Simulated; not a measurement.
**How the geometry moves the gap of GaAs (F-43m)**

Aim: gaps of GaAs (F-43m) at the database cell and after a full relaxation.

Program: an electronic-structure code. Level of theory: PBE, HSE06 and G0W0, plane waves, PAW. Results are calculated unless marked as measured.

**What was measured.**

- Gap 1.51 eV: band-edge emission energy from PL (direct gap at Gamma); photoluminescence, 633 nm excitation; 77 K; bulk crystal (MBE GaAs matrix around a thin InAs wetting layer on semi-insulating GaAs (100)) (“Photoluminescence of InAs/GaAs quantum dots under direct two-photon excitation”, 2020, pmc:7331710).

- Gap 1.42 eV: band-edge photoluminescence emission energy of the GaAs substrate; time-integrated photoluminescence; 300 K; bulk crystal ((001) GaAs substrate beneath GaBiAs epilayers) (“Investigation of the anisotropic electron g factor as a probe of the electronic structure of GaBixAs1-x/GaAs epilayers”, 2014, arxiv:1409.8467).

- Gap 1.418 ± 0.005 eV: direct gap E0 at Gamma from PR; modulated photoreflectance, low-field lineshape fit; 300 K; bulk crystal (semi-insulating GaAs(001) reference substrate) (“Evidence of valence band perturbations in GaAsN/GaAs(001): A combined variable-angle spectroscopic ellipsometry and modulated photoreflectance investigation”, 2008, arxiv:0805.2212).

- Gap 1.412 ± 0.01 eV: direct gap E0 at Gamma from ellipsometry; variable-angle spectroscopic ellipsometry, parametric critical-point fit; 300 K; bulk crystal (semi-insulating GaAs(001) reference substrate with native oxide) (“Evidence of valence band perturbations in GaAsN/GaAs(001): A combined variable-angle spectroscopic ellipsometry and modulated photoreflectance investigation”, 2008, arxiv:0805.2212).

Most raw output is cut from this account.

### Step 1. The structure

It takes space group F-43m (No. 216, cubic). Conventional cell: a = 5.654 Å, b = 5.654 Å, c = 5.654 Å, α = 90.00°, β = 90.00°, γ = 90.00°. Nearest to Ga lie 4 As at 2.45 Å. As has 4 Ga at 2.45 Å nearest. Farther neighbours are not listed.

The cell and positions come from the Crystallography Open Database and are kept as given unless a step says otherwise. The default PAW set here is soft_1. Its files were made with PBE.

### Step 2. PBE bands at the given cell

Levels along a band path, at the cheap level, show where the edges lie and whether the meshes to come will hold them.

This step: DFT, PBE, plane waves, PAW.

The input, input.yaml:

```yaml
crystal:
  lattice:
    - [0.0, 2.82685, 2.82685]
    - [2.82685, 0.0, 2.82685]
    - [2.82685, 2.82685, 0.0]
  atoms:
    - { symbol: Ga, position: [0.0, 0.0, 0.0] }
    - { symbol: As, position: [0.25, 0.25, 0.25] }
kpoints:
  mp_grid: { grid: [8, 8, 8] }
  band_path:
    path:
      - [[0.0, 0.0, 0.0], [-0.5, -0.5, 0.0], [-0.375, -0.375, 0.25]]
      - [[-0.375, 0.0, 0.375], [0.0, 0.0, 0.0], [0.0, 0.0, 0.5], [-0.5, -0.25, 0.25], [-0.5, -0.5, 0.0]]
    npoints: 10
hamiltonian:
  xc: pbe
  pseudopotentials: { kind: paw, paw: { folder: "./paw" } }
scf:
  occupations: { method: fermi_dirac, width: 0.02 }
  n_extra_bands: 4
output:
  eigenvalues: true
  write_density: true
  write_potential: true
  elf: true
  volumetric_format: npy
```

Launch:

```sh
dft run input.yaml --threads 3 --pin off --max-ram 92160MiB --backend cuda --events-out ev --progress --plain --runs-dir out --devices 1 --max-vram 13GiB
```

It took 2.7 s on 1 × NVIDIA H100 80GB HBM3 (shared by 6 runs) with 3 threads of AMD EPYC 7R13 (Zen 3), shared host; peak memory 0.92 GiB.

This step gave:

```yaml
filled_bands: 14
gap: 0.5181 eV
valence_top_at: Γ
conduction_bottom_at: Γ
least_direct_gap: 0.5181 eV
```

The gap is direct, at Γ.

### Step 3. The relaxed cell

Cell and ions were relaxed with PBE; that run is not shown. It left this cell:

Symmetry: F-43m, No. 216, cubic system. Conventional cell: a = 5.744 Å, b = 5.744 Å, c = 5.744 Å, α = 90.00°, β = 90.00°, γ = 90.00°. Nearest to Ga lie 4 As at 2.49 Å. As has 4 Ga at 2.49 Å nearest. Farther neighbours are not listed.

### Step 4. PBE at the relaxed cell

The cell differs from the one that the last finished run ended in (a 3.998 → 4.062 Å, b 3.998 → 4.062 Å, c 3.998 → 4.062 Å).

input.yaml, the sections that differ from step 2:

```yaml
crystal:
  lattice:
    - [0.0, 2.8722361193, 2.8722361193]
    - [2.8722361193, 0.0, 2.8722361193]
    - [2.8722361193, 2.8722361193, 0.0]
  atoms:
    - { symbol: Ga, position: [0.0, 0.0, 0.0] }
    - { symbol: As, position: [0.25, 0.25, 0.25] }
output:
  eigenvalues: true
# kpoints, hamiltonian, scf: as in step 2
```

Wall time 15 s (1 × NVIDIA H100 80GB HBM3 (shared by 6 runs) with 3 threads); peak memory 0.88 GiB.

Numbers from this step:

```
gap                  : 0.1658 eV
valence top at       : Γ
conduction bottom at : Γ
least direct gap     : 0.1658 eV
```

The gap is direct, at Γ.

### Step 5. HSE06 at the relaxed cell

The screened hybrid is the usual rung above semilocal functionals: a quarter of exact exchange, cut off beyond a few ångström.

This step: DFT, HSE06, plane waves, PAW.

input.yaml, the sections that differ from step 4:

```yaml
kpoints:
  mp_grid: { grid: [4, 4, 4] }
  band_path:
    path:
      - [0.0, 0.0, 0.0]
      - [-0.5, -0.5, 0.0]
      - [-0.375, -0.375, 0.25]
      - [-0.375, 0.0, 0.375]
      - [0.0, 0.0, 0.5]
      - [-0.5, -0.25, 0.25]
    npoints: 1
hamiltonian:
  xc: hse06
  pseudopotentials: { kind: paw, paw: { folder: "./paw" } }
scf:
  occupations: { method: fixed }
  n_extra_bands: 4
# crystal, output: as in step 4
```

Wall time 24 s (1 × NVIDIA H100 80GB HBM3 (shared by 6 runs) with 3 threads); peak memory 1 GiB.

This step gave:

| Quantity | Value |
| --- | --- |
| gap | 1.072 eV |
| valence top at | Γ |
| conduction bottom at | Γ |
| least direct gap | 1.072 eV |

The gap stands +0.91 eV against PBE.

### Step 6. G0W0 at the relaxed cell

G0W0 replaces the xc potential by the self-energy, built once from these orbitals. Only a window of levels is corrected, while the sums run over the empty bands that the input names.

This step: G0W0 on PBE, plane waves, PAW.

The input, input.yaml:

```yaml
crystal:
  lattice:
    - [0.0, 2.8722361193, 2.8722361193]
    - [2.8722361193, 0.0, 2.8722361193]
    - [2.8722361193, 2.8722361193, 0.0]
  atoms:
    - { symbol: Ga, position: [0.0, 0.0, 0.0] }
    - { symbol: As, position: [0.25, 0.25, 0.25] }
kpoints:
  mp_grid: { grid: [6, 6, 6] }
hamiltonian:
  xc: pbe
  pseudopotentials: { kind: paw, paw: { folder: "./paw" } }
scf:
  occupations: { method: fixed }
gw:
  n_empty_bands: 141
  ecut_chi: 120
  qp_bands: [v2, c2]
  qp_kpoints: band_edges
  screening: { model: contour_deformation }
```

Run time: 25 s. Hardware: 1 × NVIDIA H100 80GB HBM3 (shared by 6 runs) with 3 threads; peak memory 1.2 GiB; 12 s of CPU time.

This step gave:

```
bands summed                                 : 155
RPA ε∞ on this mesh (eigenvalues)            : 984.1, 984.1, 984.1
plane waves in the screening matrix          : 137
G0W0 gap on the mesh                         : 0.8733 eV
k of the valence top                         : 0, 0, 0
k of the conduction bottom                   : 0, 0, 0
starting gap on the mesh                     : 0.1633 eV
least direct G0W0 gap on the computed points : 0.8733 eV
```

The gap on the mesh goes from 0.16 eV to 0.87 eV, a correction of +0.71 eV. Between the two edge states, bare exchange in place of the xc potential would open the gap by 5.26 eV, and correlation takes back 4.55 eV.

### Step 7. G0W0 at the given cell

input.yaml, the sections that differ from step 6:

```yaml
crystal:
  lattice:
    - [0.0, 2.82685, 2.82685]
    - [2.82685, 0.0, 2.82685]
    - [2.82685, 2.82685, 0.0]
  atoms:
    - { symbol: Ga, position: [0.0, 0.0, 0.0] }
    - { symbol: As, position: [0.25, 0.25, 0.25] }
gw:
  n_empty_bands: 134
  ecut_chi: 120
  qp_bands: [v2, c2]
  qp_kpoints: band_edges
  screening: { model: contour_deformation }
# kpoints, hamiltonian, scf: as in step 6
```

Elapsed: 22 s, on 1 × NVIDIA H100 80GB HBM3 (shared by 6 runs) with 3 threads; peak memory 1.1 GiB; 12 s of CPU time.

This step gave:

| Property | Result |
| --- | --- |
| bands summed | 148 |
| RPA ε∞ on this mesh (eigenvalues) | 50.11, 50.11, 50.11 |
| plane waves in the screening matrix | 137 |
| G0W0 gap on the mesh | 1.285 eV |
| k of the valence top | 0, 0, 0 |
| k of the conduction bottom | 0, 0, 0 |
| starting gap on the mesh | 0.5160 eV |
| least direct G0W0 gap on the computed points | 1.285 eV |

The gap on the mesh goes from 0.52 eV to 1.28 eV, a correction of +0.77 eV. Between the two edge states, bare exchange in place of the xc potential would open the gap by 5.55 eV, and correlation takes back 4.78 eV.

### Step 8. Together

G0W0 rows are gaps on the mesh, lowered by the amount that the mesh misses the start's edges, a rough step that assumes the same correction there.

| level | given cell (eV) | relaxed cell (eV) | change (eV) |
| --- | --- | --- | --- |
| PBE | 0.52 | 0.17 | −0.35 |
| HSE06 | - | 1.07 | - |
| G0W0@PBE | 1.28 | 0.87 | −0.41 |

### Step 9. Outcome

| Property | Result |
| --- | --- |
| volume change | +4.9 % |
| PBE, given cell | 0.52 eV |
| PBE, relaxed cell | 0.17 eV |
| HSE06, relaxed cell | 1.07 eV |
| G0W0@PBE, relaxed cell | 0.87 eV |
| G0W0@PBE, given cell | 1.28 eV |
| known limits | not at the basis limit; mesh may overstate the screening; no spin-orbit coupling; coarse k mesh |

Relaxation changes the volume by +4.9 % and the gap by −0.35 eV (PBE) and −0.41 eV (G0W0@PBE). Bands and cutoff are finite, so the gap is not at the basis limit. The miss can reach some tenths of an eV and take either sign; the mesh is an error of its own. The 6×6×6 mesh is coarse for this cell (its supercell is 24 Å along the shortest edge). The RPA ε∞ on it, from the PBE start, is 50.11; such meshes misread the long-range screening, most where the gap is narrow. The RPA ε∞ on this mesh reaches over 25; with a narrow direct gap a coarse mesh can overstate it, and the correction is then too small. The many-body steps are scalar-relativistic: spin-orbit coupling is not in them.

[Paths, hosts, dates, memory and timing lines, banners, echoed tables and standing remarks are left out of the program output.]

[Logs are printed without paths, hosts, clocks, repeated set-up lines and the standing remarks that a program may print on its own settings, such as how far it seeks lower states.]

[Runs of the session that timed out or met a known fault of the program may be left out.]

[Cells called generated may have been cut or substituted from an entry of the Crystallography Open Database or the Materials Project.]

[Hosts, paths, dates, database ids (printed as entryN), source tags and the programs' standing remarks are cut or masked in the printed files.]
